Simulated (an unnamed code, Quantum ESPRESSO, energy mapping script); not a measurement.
# Spin model of NiI2 from collinear orders, part 2 of 3

How strongly do the moments of NiI2 couple under PBE+U (6.6 eV), QE, GBRV? The plan is to run several orders and fit a Heisenberg model.

PBE with U = 6.6 eV on Ni d, ortho-atomic projectors; plane waves, U on orthogonalised atomic orbitals unless named otherwise, collinear spin, no spin–orbit coupling.

So far. Step 3 (Parallel start in cell A (6 atoms)): The run ends ferromagnetic.

The database entry behind the starting cell differs from later determinations by our own check (an axis about 0.9 % short against later determinations), so it need not match the best structure at ambient conditions.

## Step 4: Run 2 (compensated +−; cell A, 6 atoms)

Level of this step: PBE with U = 6.6 eV on Ni d, ortho-atomic projectors, GBRV potentials (Quantum ESPRESSO).

This order reverses 4 of the 6 neighbours at 3.89 Å, 4 of the 6 neighbours at 6.74 Å and 4 of the 6 neighbours at 6.92 Å, counted for an average magnetic atom.

pw.in

```
&control
  calculation = 'scf'
  prefix = 'pw'
  outdir = './tmp/'
  pseudo_dir = './pseudo/'
  verbosity = 'low'
/
&system
  ibrav = 0
  nat = 6
  ntyp = 3
  ecutwfc = 45
  ecutrho = 360
  nbnd = 45
  occupations = 'smearing'
  smearing = 'fd'
  degauss = 0.00367493
  nspin = 2
  starting_magnetization(1) = 0.1111
  starting_magnetization(2) = -0.1111
/
&electrons
  conv_thr = 1.5e-08
  electron_maxstep = 120
  mixing_beta = 0.3
  mixing_mode = 'plain'
/
ATOMIC_SPECIES
  Ni1 58.6934 Ni.upf
  Ni2 58.6934 Ni.upf
  I 126.9045 I.upf
CELL_PARAMETERS angstrom
  -1.94600000 3.37057087 0.00000000
  -5.83800000 -3.37057087 0.00000000
  1.94600000 1.12352362 6.54466667
ATOMIC_POSITIONS crystal
  Ni1 0.50000000 0.50000000 0.00000000
  Ni2 0.00000000 0.00000000 0.00000000
  I 0.50000000 0.75000000 0.75000000
  I 0.00000000 0.25000000 0.75000000
  I 0.50000000 0.25000000 0.25000000
  I 0.00000000 0.75000000 0.25000000
K_POINTS automatic
  6 4 4 0 0 0
HUBBARD {ortho-atomic}
U Ni1-3d 6.6
U Ni2-3d 6.6
```

The run is started by

```bash
$ OMP_NUM_THREADS=1 mpirun -n 4 pw.x -nk 4 -in pw.in > pw.out
```

What it wrote:

```text
[banner, memory and clock lines left out]
Program PWSCF v.7.5 starts
[...]
unit-cell volume          =    1158.7518 (a.u.)^3
     number of atoms/cell      =            6
[...]
number of electrons       =        64.00
     number of Kohn-Sham states=           45
     kinetic-energy cutoff     =      45.0000  Ry
     charge density cutoff     =     360.0000  Ry
     scf convergence threshold =      1.5E-08
[...]
Exchange-correlation= SLA  PW   PBE  PBE
[...]
Hubbard projectors: ortho-atomic
     Hubbard parameters of DFT+U (Dudarev formulation) in eV:
[...]
atomic species   magnetization
[...]
4 Sym. Ops., with inversion, found
[...]
number of k points=    40  Fermi-Dirac smearing, width (Ry)=  0.0037
[...]
Number of occupied Hubbard levels =   16.0000
     Atomic wfc used for Hubbard projectors are orthogonalized
[...]
iteration #  1     ecut=    45.00 Ry     beta= 0.30
[...]
Number of occupied Hubbard levels =    8.1150
     total energy              =    -932.80744759 Ry
     estimated scf accuracy    <      47.27594866 Ry
     total magnetization       =    -0.00 Bohr mag/cell
     absolute magnetization    =     7.18 Bohr mag/cell
     iteration #  2     ecut=    45.00 Ry     beta= 0.30
[...]
total energy              =    -946.31170373 Ry
     estimated scf accuracy    <      35.19662203 Ry
     total magnetization       =    -0.00 Bohr mag/cell
     absolute magnetization    =     0.41 Bohr mag/cell
     iteration #  3     ecut=    45.00 Ry     beta= 0.30
[...]
total energy              =    -947.56442033 Ry
     estimated scf accuracy    <       6.33719446 Ry
     total magnetization       =    -0.00 Bohr mag/cell
     absolute magnetization    =     1.20 Bohr mag/cell
[...]
total energy              =    -948.93943835 Ry
[...]
iteration # 17     ecut=    45.00 Ry     beta= 0.30
[...]
total energy              =    -948.93943866 Ry
     estimated scf accuracy    <       0.00000005 Ry
     total magnetization       =     0.00 Bohr mag/cell
     absolute magnetization    =     3.77 Bohr mag/cell
     iteration # 18     ecut=    45.00 Ry     beta= 0.30
[...]
Magnetic moment per site  (integrated on atomic sphere of radius R)
     atom   1 (R=0.295)  charge= 16.8059  magn=  1.5917
     atom   2 (R=0.295)  charge= 16.8060  magn= -1.5917
[...]
k =-0.2083 0.0722 0.1982 (  5909 PWs)   bands (ev):
[...]
k =-0.2083 0.0722-0.2478 (  5907 PWs)   bands (ev):
[...]
k =-0.2083 0.0722-0.0991 (  5892 PWs)   bands (ev):
[...]
k = 0.1667 0.2887-0.0991 (  5890 PWs)   bands (ev):
[...]
k = 0.1667 0.2887 0.0496 (  5899 PWs)   bands (ev):
[...]
k = 0.1667 0.2887-0.3965 (  5894 PWs)   bands (ev):
[...]
k =-0.1667 0.2887 0.0000 (  5910 PWs)   bands (ev):
[...]
k =-0.1667 0.2887 0.1487 (  5902 PWs)   bands (ev):
[...]
k =-0.1667 0.2887-0.2973 (  5912 PWs)   bands (ev):
[...]
k =-0.2917 0.2165 0.0496 (  5924 PWs)   bands (ev):
[...]
k =-0.2917 0.2165 0.1982 (  5908 PWs)   bands (ev):
[...]
k =-0.2917 0.2165-0.2478 (  5919 PWs)   bands (ev):
[...]
k =-0.2917 0.2165-0.0991 (  5905 PWs)   bands (ev):
[...]
k = 0.0833 0.4330-0.0991 (  5908 PWs)   bands (ev):
[...]
k = 0.0833 0.4330 0.0496 (  5919 PWs)   bands (ev):
[...]
k = 0.0833 0.4330-0.3965 (  5920 PWs)   bands (ev):
[...]
k = 0.2500-0.4330-0.0000 (  5916 PWs)   bands (ev):
[...]
k = 0.2500-0.4330 0.1487 (  5918 PWs)   bands (ev):
[...]
k = 0.2500-0.4330-0.2973 (  5912 PWs)   bands (ev):
[...]
k = 0.1250-0.5052 0.0496 (  5908 PWs)   bands (ev):
[...]
k = 0.1250-0.5052 0.1982 (  5916 PWs)   bands (ev):
[...]
k = 0.1250-0.5052-0.2478 (  5910 PWs)   bands (ev):
[...]
k = 0.1250-0.5052-0.0991 (  5906 PWs)   bands (ev):
[...]
k = 0.5000-0.2887-0.0991 (  5896 PWs)   bands (ev):
[...]
k = 0.5000-0.2887 0.0496 (  5910 PWs)   bands (ev):
[...]
12.4698  12.5124  13.5126  13.5617  16.2853
          k = 0.5000-0.2887-0.3965 (  5912 PWs)   bands (ev):
[...]
4.2101   4.2234   4.3568   4.3726   4.8842   4.8986   5.9464   5.9780
     8.1192   8.1295   8.5258   8.6870  10.9882  11.0085  11.6179  11.6189
    12.8023  12.8960  13.0252  13.0687  15.5099
     the Fermi energy is     6.8294 ev
!    total energy              =    -948.93943877 Ry
     estimated scf accuracy    <          8.2E-09 Ry
     smearing contrib. (-TS)   =      -0.00000001 Ry
     internal energy E=F+TS    =    -948.93943876 Ry
     The total energy is F=E-TS. E is the sum of the following terms:
     one-electron contribution =    -753.76350518 Ry
     hartree contribution      =     399.37796931 Ry
     xc contribution           =    -264.78321068 Ry
     ewald contribution        =    -329.96013228 Ry
     Hubbard energy            =       0.18944008 Ry
     total magnetization       =    -0.00 Bohr mag/cell
     absolute magnetization    =     3.77 Bohr mag/cell
     convergence has been achieved in  18 iterations
```

Spin moment in the sphere by atom:

```csv
atom,spin moment in the sphere (μB)
Ni1,1.59
Ni2,-1.59
I3,-0.05
I4,0.05
I5,-0.05
I6,0.05
```

The run ends antiferromagnetic, 6.56 meV a magnetic atom above the parallel order of its cell.

## Step 5: Parallel start in cell B (9 atoms)

The parallel order again, as the reference for this cell.

pw.in

```
&control
  calculation = 'scf'
  prefix = 'pw'
  outdir = './tmp/'
  pseudo_dir = './pseudo/'
  verbosity = 'low'
/
&system
  ibrav = 0
  nat = 9
  ntyp = 2
  ecutwfc = 45
  ecutrho = 360
  nbnd = 68
  occupations = 'smearing'
  smearing = 'fd'
  degauss = 0.00367493
  nspin = 2
  starting_magnetization(1) = 0.1111
/
&electrons
  conv_thr = 2.2e-08
  electron_maxstep = 120
  mixing_beta = 0.3
  mixing_mode = 'plain'
/
ATOMIC_SPECIES
  Ni 58.6934 Ni.upf
  I 126.9045 I.upf
CELL_PARAMETERS angstrom
  -5.83800000 -3.37057087 0.00000000
  -5.83800000 3.37057087 0.00000000
  -1.94600000 -1.12352362 -6.54466667
ATOMIC_POSITIONS crystal
  Ni 0.66666667 0.66666667 0.00000000
  Ni 0.33333333 0.33333333 0.00000000
  Ni 0.00000000 0.00000000 0.00000000
  I 0.91666667 0.66666667 0.25000000
  I 0.58333333 0.33333333 0.25000000
  I 0.25000000 0.00000000 0.25000000
  I 0.41666667 0.66666667 0.75000000
  I 0.08333333 0.33333333 0.75000000
  I 0.75000000 0.00000000 0.75000000
K_POINTS automatic
  5 5 4 0 0 0
HUBBARD {ortho-atomic}
U Ni-3d 6.6
```

What it wrote:

```text
[banner, memory and clock lines left out]
Program PWSCF v.7.5 starts
[...]
unit-cell volume          =    1738.1277 (a.u.)^3
     number of atoms/cell      =            9
[...]
number of electrons       =        96.00
     number of Kohn-Sham states=           68
     kinetic-energy cutoff     =      45.0000  Ry
     charge density cutoff     =     360.0000  Ry
[...]
The total energy is F=E-TS. E is the sum of the following terms:
     one-electron contribution =   -1130.71172735 Ry
     hartree contribution      =     599.13487149 Ry
     xc contribution           =    -397.17967816 Ry
     ewald contribution        =    -494.94019843 Ry
     Hubbard energy            =       0.28592109 Ry
     total magnetization       =     6.00 Bohr mag/cell
     absolute magnetization    =     6.17 Bohr mag/cell
     convergence has been achieved in  18 iterations
[key lines of the parts left out:]
!    total energy              =   -1423.41081139 Ry
the Fermi energy is     6.8620 ev
```

The run ends ferromagnetic. For each magnetic atom its energy differs from the parallel run of the first cell by -0.93 meV, an error that one common reference would have brought in.

## Step 6: Run 4 (uncompensated ++−; cell B, 9 atoms)

This order reverses 4 of the 6 neighbours at 3.89 Å, 0 of the 6 neighbours at 6.74 Å and 2.67 of the 6 neighbours at 6.92 Å, counted for an average magnetic atom.

pw.in, as its differences from that of step 5:

```diff
@@ -10,6 +10,6 @@
   nat = 9
-  ntyp = 2
+  ntyp = 3
   ecutwfc = 45
   ecutrho = 360
-  nbnd = 68
+  nbnd = 66
   occupations = 'smearing'
@@ -19,2 +19,3 @@
   starting_magnetization(1) = 0.1111
+  starting_magnetization(2) = -0.1111
 /
@@ -27,3 +28,4 @@
 ATOMIC_SPECIES
-  Ni 58.6934 Ni.upf
+  Ni1 58.6934 Ni.upf
+  Ni2 58.6934 Ni.upf
   I 126.9045 I.upf
@@ -34,5 +36,5 @@
 ATOMIC_POSITIONS crystal
-  Ni 0.66666667 0.66666667 0.00000000
-  Ni 0.33333333 0.33333333 0.00000000
-  Ni 0.00000000 0.00000000 0.00000000
+  Ni1 0.66666667 0.66666667 0.00000000
+  Ni1 0.33333333 0.33333333 0.00000000
+  Ni2 0.00000000 0.00000000 0.00000000
   I 0.91666667 0.66666667 0.25000000
@@ -46,2 +48,3 @@
 HUBBARD {ortho-atomic}
-U Ni-3d 6.6
+U Ni1-3d 6.6
+U Ni2-3d 6.6
```

What it wrote:

```text
[banner, memory and clock lines left out]
Program PWSCF v.7.5 starts
[...]
unit-cell volume          =    1738.1277 (a.u.)^3
     number of atoms/cell      =            9
[...]
number of electrons       =        96.00
     number of Kohn-Sham states=           66
     kinetic-energy cutoff     =      45.0000  Ry
     charge density cutoff     =     360.0000  Ry
[...]
The total energy is F=E-TS. E is the sum of the following terms:
     one-electron contribution =   -1130.77200587 Ry
     hartree contribution      =     599.18762625 Ry
     xc contribution           =    -397.17473044 Ry
     ewald contribution        =    -494.94019843 Ry
     Hubbard energy            =       0.28786297 Ry
     total magnetization       =     2.00 Bohr mag/cell
     absolute magnetization    =     5.61 Bohr mag/cell
     convergence has been achieved in  20 iterations
[key lines of the parts left out:]
!    total energy              =   -1423.41144552 Ry
the Fermi energy is     6.8518 ev
```

The run ends ferrimagnetic, 2.88 meV a magnetic atom below the parallel order of its cell.

## Step 7: Parallel start in cell C (6 atoms)

The parallel order again, as the reference for this cell.

pw.in

```
&control
  calculation = 'scf'
  prefix = 'pw'
  outdir = './tmp/'
  pseudo_dir = './pseudo/'
  verbosity = 'low'
/
&system
  ibrav = 0
  nat = 6
  ntyp = 2
  ecutwfc = 45
  ecutrho = 360
  nbnd = 47
  occupations = 'smearing'
  smearing = 'fd'
  degauss = 0.00367493
  nspin = 2
  starting_magnetization(1) = 0.1111
/
&electrons
  conv_thr = 1.5e-08
  electron_maxstep = 120
  mixing_beta = 0.3
  mixing_mode = 'plain'
/
ATOMIC_SPECIES
  Ni 58.6934 Ni.upf
  I 126.9045 I.upf
CELL_PARAMETERS angstrom
  1.94600000 -3.37057087 0.00000000
  3.89200000 0.00000000 0.00000000
  1.94600000 -1.12352362 13.08933333
ATOMIC_POSITIONS crystal
  Ni 0.00000000 0.00000000 0.00000000
  Ni 0.50000000 0.50000000 0.50000000
  I 0.87500000 0.87500000 0.37500000
  I 0.37500000 0.37500000 0.87500000
  I 0.62500000 0.62500000 0.12500000
  I 0.12500000 0.12500000 0.62500000
K_POINTS automatic
  7 7 7 0 0 0
HUBBARD {ortho-atomic}
U Ni-3d 6.6
```

What it wrote:

```text
[banner, memory and clock lines left out]
Program PWSCF v.7.5 starts
[...]
unit-cell volume          =    1158.7518 (a.u.)^3
     number of atoms/cell      =            6
[...]
number of electrons       =        64.00
     number of Kohn-Sham states=           47
     kinetic-energy cutoff     =      45.0000  Ry
     charge density cutoff     =     360.0000  Ry
[...]
The total energy is F=E-TS. E is the sum of the following terms:
     one-electron contribution =    -753.80342713 Ry
     hartree contribution      =     399.41909724 Ry
     xc contribution           =    -264.78654071 Ry
     ewald contribution        =    -329.96013245 Ry
     Hubbard energy            =       0.19057588 Ry
     total magnetization       =     4.00 Bohr mag/cell
     absolute magnetization    =     4.11 Bohr mag/cell
     convergence has been achieved in  19 iterations
[key lines of the parts left out:]
!    total energy              =    -948.94042721 Ry
the Fermi energy is     6.8873 ev
```

The run ends ferromagnetic. For each magnetic atom its energy differs from the parallel run of the first cell by -0.16 meV, an error that one common reference would have brought in.

## Step 8: Run 6 (compensated +−; cell C, 6 atoms)

This order reverses 0 of the 6 neighbours at 3.89 Å, 0 of the 6 neighbours at 6.74 Å and 6 of the 6 neighbours at 6.92 Å, counted for an average magnetic atom.

pw.in, as its differences from that of step 7:

```diff
@@ -10,6 +10,6 @@
   nat = 6
-  ntyp = 2
+  ntyp = 3
   ecutwfc = 45
   ecutrho = 360
-  nbnd = 47
+  nbnd = 45
   occupations = 'smearing'
@@ -19,2 +19,3 @@
   starting_magnetization(1) = 0.1111
+  starting_magnetization(2) = -0.1111
 /
@@ -27,3 +28,4 @@
 ATOMIC_SPECIES
-  Ni 58.6934 Ni.upf
+  Ni1 58.6934 Ni.upf
+  Ni2 58.6934 Ni.upf
   I 126.9045 I.upf
@@ -34,4 +36,4 @@
 ATOMIC_POSITIONS crystal
-  Ni 0.00000000 0.00000000 0.00000000
-  Ni 0.50000000 0.50000000 0.50000000
+  Ni1 0.00000000 0.00000000 0.00000000
+  Ni2 0.50000000 0.50000000 0.50000000
   I 0.87500000 0.87500000 0.37500000
@@ -43,2 +45,3 @@
 HUBBARD {ortho-atomic}
-U Ni-3d 6.6
+U Ni1-3d 6.6
+U Ni2-3d 6.6
```

What it wrote:

```text
[banner, memory and clock lines left out]
Program PWSCF v.7.5 starts
[...]
unit-cell volume          =    1158.7518 (a.u.)^3
     number of atoms/cell      =            6
[...]
number of electrons       =        64.00
     number of Kohn-Sham states=           45
     kinetic-energy cutoff     =      45.0000  Ry
     charge density cutoff     =     360.0000  Ry
[...]
The total energy is F=E-TS. E is the sum of the following terms:
     one-electron contribution =    -753.89439450 Ry
     hartree contribution      =     399.50635843 Ry
     xc contribution           =    -264.78683891 Ry
     ewald contribution        =    -329.96013245 Ry
     Hubbard energy            =       0.19320286 Ry
     total magnetization       =     0.00 Bohr mag/cell
     absolute magnetization    =     4.04 Bohr mag/cell
     convergence has been achieved in  19 iterations
[key lines of the parts left out:]
!    total energy              =    -948.94180459 Ry
the Fermi energy is     6.9045 ev
```

The run ends antiferromagnetic, 9.37 meV a magnetic atom below the parallel order of its cell.

(Continued in part 3 of 3.)

[Logs and program files are shortened in this print: banners, set-up blocks, solver, clock and traceback lines can be left out without a mark of their own.]

[Logs are printed without paths, hosts, clocks, repeated set-up lines and the standing remarks that a program may print on its own settings, such as how far it seeks lower states.]

[Hosts, paths, dates, database ids (printed as entryN), source tags and the programs' standing remarks are cut or masked in the printed files.]

[Where a cell is said to come from a database of computed structures, the database is the Materials Project.]
